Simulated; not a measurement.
# K2TiF6 (P-3m1): F_i (6-fold void), q = +1, part 2 of 2

One charge state (+1) of a self-interstitial in K2TiF6 (P-3m1), run in a cell of 54 host atoms with 1 F put in.

Plane-wave PAW DFT, PBEsol; relaxation and single points of a defect supercell at fixed charge in a uniform background.

So far. Step 2 (Relaxation, PBEsol): Among the atoms that came to bonding distance: F13–F55 1.71 Å (from 2.01); F13–F12 1.71 Å (from 3.02).

### 3. Single point

Level of this step: plane-wave PAW DFT, PBEsol; single point of a charged defect supercell on the structure relaxed with PBEsol.

The relaxed structure is kept and the sampling changed to a 2×2×2 shifted mesh. This run also reports how far each state near the gap is spread.

The sampling is now a 2×2×2 shifted mesh.

qp1.point/input.yaml

```yaml
crystal:
  checkpoint: "../qp1.relax_smeared.run"
  host: checkpoint
total_charge: 1
basis:
  ecutwfc: 420
  xc_grid: 2
hamiltonian:
  xc: pbesol
kpoints:
  mp_grid: { grid: [2, 2, 2], shift: [0.5, 0.5, 0.5] }
scf:
  occupations: { method: fermi_dirac, width: 0.01 }
  max_iter: 100
output:
  forces: true
  eigenvalues: true
  charged_corrections:
    epsilon: [2.35, 2.35, 2.3]
    static_epsilon: [9.46, 9.46, 10.69]
    defect_position: [0.0, 1.0, 0.25]
  eigenstates: { localisation: true }
  populations: true
  band_densities: [{ bands: [v1, v1] }, { bands: [c1, c1] }]
  write_density: true
  write_potential: true
  volumetric_format: npy
checkpoint:
  read: "../qp1.relax_smeared.run"
  write: "../qp1.point.run"
  compress: false
  write_wavefunctions: false
  write_every: 100000
```

On the command line:

```console
$ dft run input.yaml --threads 4 --pin off --max-ram 7536MiB --backend cpu --events-out ev --progress --plain --runs-dir out
```

Numbers of over 12 decimals in the logs are rounded to 6 here.

Output:

```text
[...]
crystal.checkpoint: the structure is that of <dir>, a `relax` run, at its step 25: its result, under pbesol at a charge of 1 e; 55 atoms read, 0 with a starting moment; crystal.structure_sha256 for this input is
[...]
Crystal: 55 atoms, lattice volume = 785.695 Å³
Basis set: ecut = 420 eV, 15427 PW (Γ), exchange–correlation on 144×144×128 points (8 copies of the dense FFT grid, shifted against one another)
Bands: 274, of which v1, the nominal top of the filled ones, is band 219 counted from 1 (218 counted from 0)
Symmetry: 1 space group operations
[...]
k-points: 4 of 8 (time reversal used)
[...]
Stability of the state it starts from, as read at its close in the unpolarized treatment: not read negative (Ritz values of 1 − χ₀K, real part plus size of imaginary part, from 1.1 to 1.2, by its mixing steps under no symmetry)
[...]
iter 1 solved again at ethr=9.84e-9 eV; its pass at ethr=3.10e-3 eV (dr2=4.31e-5 eV) is discarded
[...]
SCF iter   5: F=-62727.147724 eV  HF=-62727.147724 eV  |F-HF|=6.68e-8  |Δ(HF+E_count)|=   9.31e-9  Δρ=3.53e-6  dr2=8.97e-8  ethr=2.28e-11  ⟨swp⟩=9.2  Hψ=6371  notcnv=0
SCF 1 converged in 5 iterations: F = -62727.147724 eV  dr2 = 8.97e-8
[...]
SCF converged after 5 iterations
Free energy (F): -62727.147724 eV
[...]
Internal energy: -62727.147724 eV  (E = F + TS)
E sigma→0 (E₀):  -62727.147724 eV
Fermi energy:    2.512412 eV
[...]
--- Forces (eV/Å), atoms counted from 1 ---
  atom   1  K      0.00059919     0.00424646    -0.00451687
  atom   2  K      0.00195128     0.00306535    -0.00422152
  [... 4 atoms left out ...]
  atom   7  Ti     0.00296223    -0.00066078    -0.00092986
  [... 2 atoms left out ...]
  atom  10  F     -0.00431818     0.00313230     0.00130172
  [... 2 atoms left out ...]
  atom  13  F     -0.00185652     0.00628944     0.00189139
  [... 4 atoms left out ...]
  atom  18  F      0.00003584    -0.00105059     0.00051105
  atom  19  F     -0.00014523    -0.00022743    -0.00132377
  [... 4 atoms left out ...]
  atom  24  F      0.00055590    -0.00059840     0.00039840
  atom  25  F     -0.00014930     0.00081561    -0.00088792
  [... 8 atoms left out ...]
  atom  34  Ti     0.00530659    -0.01046620     0.00801382
  [... 20 atoms left out ...]
  atom  55  F     -0.00607115     0.00361542    -0.00264406
  max |Σ_I F_I| component: 2.32e-4 eV/Å
[...]
F Makov-Payne    = n/a  (the rows are of the electrons' constant alone; dft place-levels tells what screens the charge)
[...]
--- Band table (eV) ---
[...]
[... further k-points left out ...]
--- Löwdin populations: 55 sites ---
  site symbol       q [e]
     0      K      8.1742
     1      K      8.1742
  [... 4 atoms left out ...]
     6     Ti     10.4498
  [... 2 atoms left out ...]
     9      F      7.4498
  [... 2 atoms left out ...]
    12      F      7.0785
  [... 4 atoms left out ...]
    17      F      7.4707
    18      F      7.4936
  [... 4 atoms left out ...]
    23      F      7.4879
    24      F      7.4900
  [... 8 atoms left out ...]
    33     Ti     10.4565
  [... 20 atoms left out ...]
    54      F      7.2494
  spilling = 0.002859 (of n_electrons = 438.000000)
--- Band densities, each state counted as filled ---
  window                                       electrons  max residual (eV)  cut levels
  bands: [v1, v1]                               2.000000             2.9e-9           1
  bands: [c1, c1]                               2.000000             3.3e-4           0
```

It took 64 s on 4 threads of Arm Neoverse V1, shared host; peak memory 3.9 GiB.

Under PBEsol at a 2×2×2 shifted mesh the largest force component on this structure is 0.01 eV/Å.

From eigenstates.tsv, first k-point; energies on the run's zero. The participation number counts the atoms that a state is spread over, of 55; bands count from 0.

```csv
spin,band,energy (eV),occupation,participation,largest share on,share
both,213,1.637,2.00,16.9,F16,0.09
both,214,1.710,2.00,21.5,F53,0.07
both,215,1.718,2.00,21.0,F45,0.07
both,216,1.727,2.00,19.4,F24,0.08
both,217,1.757,2.00,9.2,F47,0.19
both,218,1.760,2.00,17.6,F11,0.09
both,219,3.264,0.00,3.3,F13,0.42
both,220,6.527,0.00,3.0,Ti34,0.52
both,221,6.529,0.00,3.0,Ti36,0.52
both,222,6.593,0.00,3.4,Ti34,0.38
both,223,6.631,0.00,3.4,Ti36,0.38
```

Under PBEsol at the first k-point of a 2×2×2 shifted mesh, the highest filled state is spread over 18 of 55 atoms, and the lowest empty one, 1.50 eV above it, is spread over 3 of 55 atoms.

Löwdin populations of the atoms near the centre, and their excess over far atoms of the same element, which can also hold differences between inequivalent host sites (the log counts sites from 0):

```csv
atom,distance from the centre (Å),electrons,excess
F55,1.75,7.249,-0.221
F24,1.99,7.488,0.018
F10,2.00,7.450,-0.021
F19,2.04,7.494,0.023
F25,2.07,7.490,0.020
F18,2.09,7.471,0.000
Ti7,2.35,10.450,-0.001
Ti34,2.45,10.456,0.005
```

Smooth density of the highest filled band in the ac plane at fractional y = 0.000, through the centre, with atoms of K and Ti and F within 0.45 Å of it.

Ten steps, logarithmic in the rise over the least value, from '0' (-0.001 Å⁻³) to '9' (0.053 Å⁻³), each cell a mean:
```
1112453211111111111111111111
1122786311111111111111111111
1247985211111111111111111111
1247952111111111111111111111
1134531111111111111111111111
1122221111111111111111111111
1111111111111111111111111111
1111111111111111111111122211
1111111111111021111111234321
1111111111111121221112475211
1111111111111111222111354111
1111111111111111121111222111
1111222111111111111111111111
1112452112122111111111111111
1124552111112121111211111111
1124421110111111111211111111
1112211111111111111111111111
1111111111111111111111111111
1111111111111111111111123221
1111111111111111111111256531
1111111111111111111112379732
1111111111111111111113798421
1111111111111111111113576211
1111222111111111111112343211
```
Columns run along a (9.9 Å), rows up along c (9.3 Å). Atoms in or near the plane, at fractional coordinates: K at (0.65, 0.34), K at (0.34, 0.15), Ti at (0.00, 0.00), F at (0.15, 0.39), F at (0.84, 0.11), K at (0.67, 0.85), K at (0.34, 0.66), Ti at (0.00, 0.51), F at (0.16, 0.88), F at (0.85, 0.60).

Smooth density of the lowest empty band in the ac plane at fractional y = 0.000, through the centre, with atoms of K and Ti and F within 0.45 Å of it.

Ten steps, logarithmic in the rise over the least value, from '0' (0.00 Å⁻³) to '9' (0.10 Å⁻³), each cell a mean:
```
2222222222222222222222222222
2222222222222222222222222222
2222222222222222222222222222
2222222222222222222222222222
2222222222222222222222222222
2222222222222222222222222222
2222222222222222222222222222
2222222222222222222222222222
2222222222222222222222342222
2222222222222222222222234322
4322222222222222222222223224
5432222222222222222222222235
4322243222222222222222222223
4336675322222222222222221224
3359985322222222222222120304
3247833222222222222222121324
3223422222222222222222222223
2222222222222222222222222222
2222222222222222222222222222
2222222222222222222222222222
2222222222222222222222222222
2222222222222222222222222222
2222222222222222222222222222
2222222222222222222222222222
```
Columns run along a (9.9 Å), rows up along c (9.3 Å). Atoms in or near the plane, at fractional coordinates: K at (0.65, 0.34), K at (0.34, 0.15), Ti at (0.00, 0.00), F at (0.15, 0.39), F at (0.84, 0.11), K at (0.67, 0.85), K at (0.34, 0.66), Ti at (0.00, 0.51), F at (0.16, 0.88), F at (0.85, 0.60).

Electrostatic potential energy in the ac plane at fractional y = 0.000, through the centre, with atoms of K and Ti and F within 0.45 Å of it. With pseudopotentials it is smooth inside the atoms' cores, unlike the true potential.

Ten even steps from '0' (-40 eV) to '9' (11 eV), each cell a mean:
```
0147889999999999988889999731
2364127999999999864368999863
7772005999999999720026899987
9995127999999998620016899999
9999889999999999741137999999
9999999987789999876678999999
9999999742258999998899999999
9999998610027999999999977999
7889998610027999999999511588
3468999742358999999999300364
1147999887789999999999732541
0037899999999999999999988731
1147789999999999988899999842
4563128999999999865578999875
8871006999999998630148999988
9984138999999998510037999999
9999899999999998620147999999
9999999988889999865578999999
9999999753468999988899999999
9999998510037999999999866899
8899998500037999999999500488
5689998621158999999999400376
1258999876689999999999843642
0137999998999999999999998730
```
Columns run along a (9.9 Å; values clipped at the 3rd and 97th percentile), rows up along c (9.3 Å). Atoms in or near the plane, at fractional coordinates: K at (0.65, 0.34), K at (0.34, 0.15), Ti at (0.00, 0.00), F at (0.15, 0.39), F at (0.84, 0.11), K at (0.67, 0.85), K at (0.34, 0.66), Ti at (0.00, 0.51), F at (0.16, 0.88), F at (0.85, 0.60).

From the caveats of place-levels on the PBEsol run of this state at a 2×2×2 shifted mesh, each cut to its opening words:

- charge +1: its alignment with the host at atomic sites is doubtful: a part of the defect, F at [0.9137, 0.2411, 0.3795], stands 3.15 Å off the defect's place or the [...]
- charge +1: its alignment with the host at atomic sites is doubtful: the cell is too small to show whether the defect's potential has decayed: take a larger one
- charge +1: its displacements don't fall off away from the defect: farther atoms stand 0.056 Å off the host's places

### 4. Results

```json
{"charge": "+1", "total moment": "none, the run has no spin polarisation", "energy gained in the first finished relaxation of this state as set up": "3.51 eV, from the start as set up", "largest displacement from the places given at the start": "1.75 Å", "neighbours of F55": "F 1.71, Ti 2.08, F 2.47, F 2.65, F 2.68, F 2.72, K 2.75, F 2.77 Å", "correction by place-levels, image charge and alignment (PBEsol)": "0.25 eV", "highest filled state at the first k-point": "spread over 18 of 55 atoms", "lowest empty state at the first k-point": "1.50 eV above it, spread over 3 of 55 atoms"}
```

**Reading.** At charge +1 the cell relaxes by 3.51 eV from its start (a figure that depends in part on that start) in its first finished relaxation; after the last one (PBEsol) atoms stand up to 1.75 Å from the places given at the start; at the first k-point the highest filled state is spread over 18 of 55 atoms and the lowest empty one lies 1.50 eV above it. place-levels (PBEsol) holds charge +1 at 0 μB (lowest) and 2 μB (1.30 eV over the lowest), and puts (+1/0) at 0.75 eV above the valence top, with a gap of 5.01 eV. The energy fell by 3.510 eV from the randomly displaced start; against the sites as typed, F55 ends farthest off, by 1.75 Å. F55 ends 1.75 Å from where it was put, so the defect's name tells the start alone. Against a neutral run at the same places, place-levels reads the difference in charge as narrow (0.98 Å where it is widest against the cell, wide from 1.48 Å); the carrier so read can be that of either run. Fixed occupations did not converge here, and a width of 0.01 eV did. What this leaves open: PBEsol makes the gap too small and tends to spread out bound carriers.

[Logs are printed without paths, hosts, clocks, repeated set-up lines and the standing remarks that a program may print on its own settings, such as how far it seeks lower states.]

[Hosts, paths, dates, database ids (printed as entryN), source tags and the programs' standing remarks are cut or masked in the printed files.]

[A defect's name tells the site on which it was built; relaxed atoms can leave that site.]

[For some hosts the program warned that the k-mesh of the response run may be too coarse for force constants and the static dielectric constant; such warnings are not shown here.]
